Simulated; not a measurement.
Wanted: a low index with the onset over 4 eV, as computed with an electronic-structure code, LDA, independent particles, without spin-orbit coupling.

Q: Which candidate fits best?
A. KI (Fm-3m)
B. ZnInGaO4 (R3m)
C. BN (P6_3mc)
D. SrO (Fm-3m)
E. MgI2 (P-3m1)

A: C. BN: onset 8.39 eV, n(1550 nm) = 2.17, ε∞ 4.70/4.86; KI: onset 3.61 eV, n(1550 nm) = 1.85, ε∞ 3.39; MgI2: onset 3.37 eV, n(1550 nm) = 2.30, ε∞ 5.23/5.12; ZnInGaO4: onset 1.11 eV, n(1550 nm) = 2.29, ε∞ 5.01/5.05; SrO: onset 3.23 eV, n(1550 nm) = 2.03, ε∞ 4.08. Onset means α over 10⁴ cm⁻¹ along the first axis, or the direct gap if that lies higher, at a semilocal gap, which is as a rule too small; an indirect gap lets a real crystal absorb weakly lower down.

Measured cost of this study's runs, whether or not they are used above (cutoff 420 eV), on shared hosts:

| run | level | formula | atoms | k-mesh | dense mesh | hardware | wall time |
| --- | --- | --- | --- | --- | --- | --- | --- |
| SCF and bands | PBE | KI | 2 | 6×6×6 | – | 4 threads of Intel Xeon Platinum 8488C (Sapphire Rapids) | 4.4 s |
| SCF and optical response | LDA | KI | 2 | 6×6×6 | 6×6×6 | 4 threads of Intel Xeon Platinum 8488C (Sapphire Rapids) | 4.3 s |
| SCF and bands | PBE | MgI2 | 3 | 6×6×4 | – | 4 threads of Arm Neoverse V1 | 2.1 s |
| SCF and optical response | LDA | MgI2 | 3 | 6×6×4 | 9×9×4 | 4 threads of Arm Neoverse V1 | 39 s |
| SCF and bands | PBE | ZnInGaO4 | 7 | 8×8×8 | – | 4 threads of Arm Neoverse V1 | 12 s |
| SCF and optical response | LDA | ZnInGaO4 | 7 | 8×8×8 | 8×8×8 | 4 threads of Arm Neoverse V1 | 76 s |
| SCF and bands | PBE | BN | 4 | 10×10×5 | – | 4 threads of Intel Xeon Platinum 8488C (Sapphire Rapids) | 0.65 s |
| SCF and optical response | LDA | BN | 4 | 10×10×5 | 12×12×6 | 4 threads of Intel Xeon Platinum 8488C (Sapphire Rapids) | 15 s |
| SCF and bands | PBE | SrO | 2 | 8×8×8 | – | 4 threads of Intel Xeon Platinum 8488C (Sapphire Rapids) | 0.47 s |
| SCF and optical response | LDA | SrO | 2 | 8×8×8 | 10×10×10 | 4 threads of Intel Xeon Platinum 8488C (Sapphire Rapids) | 3 s |
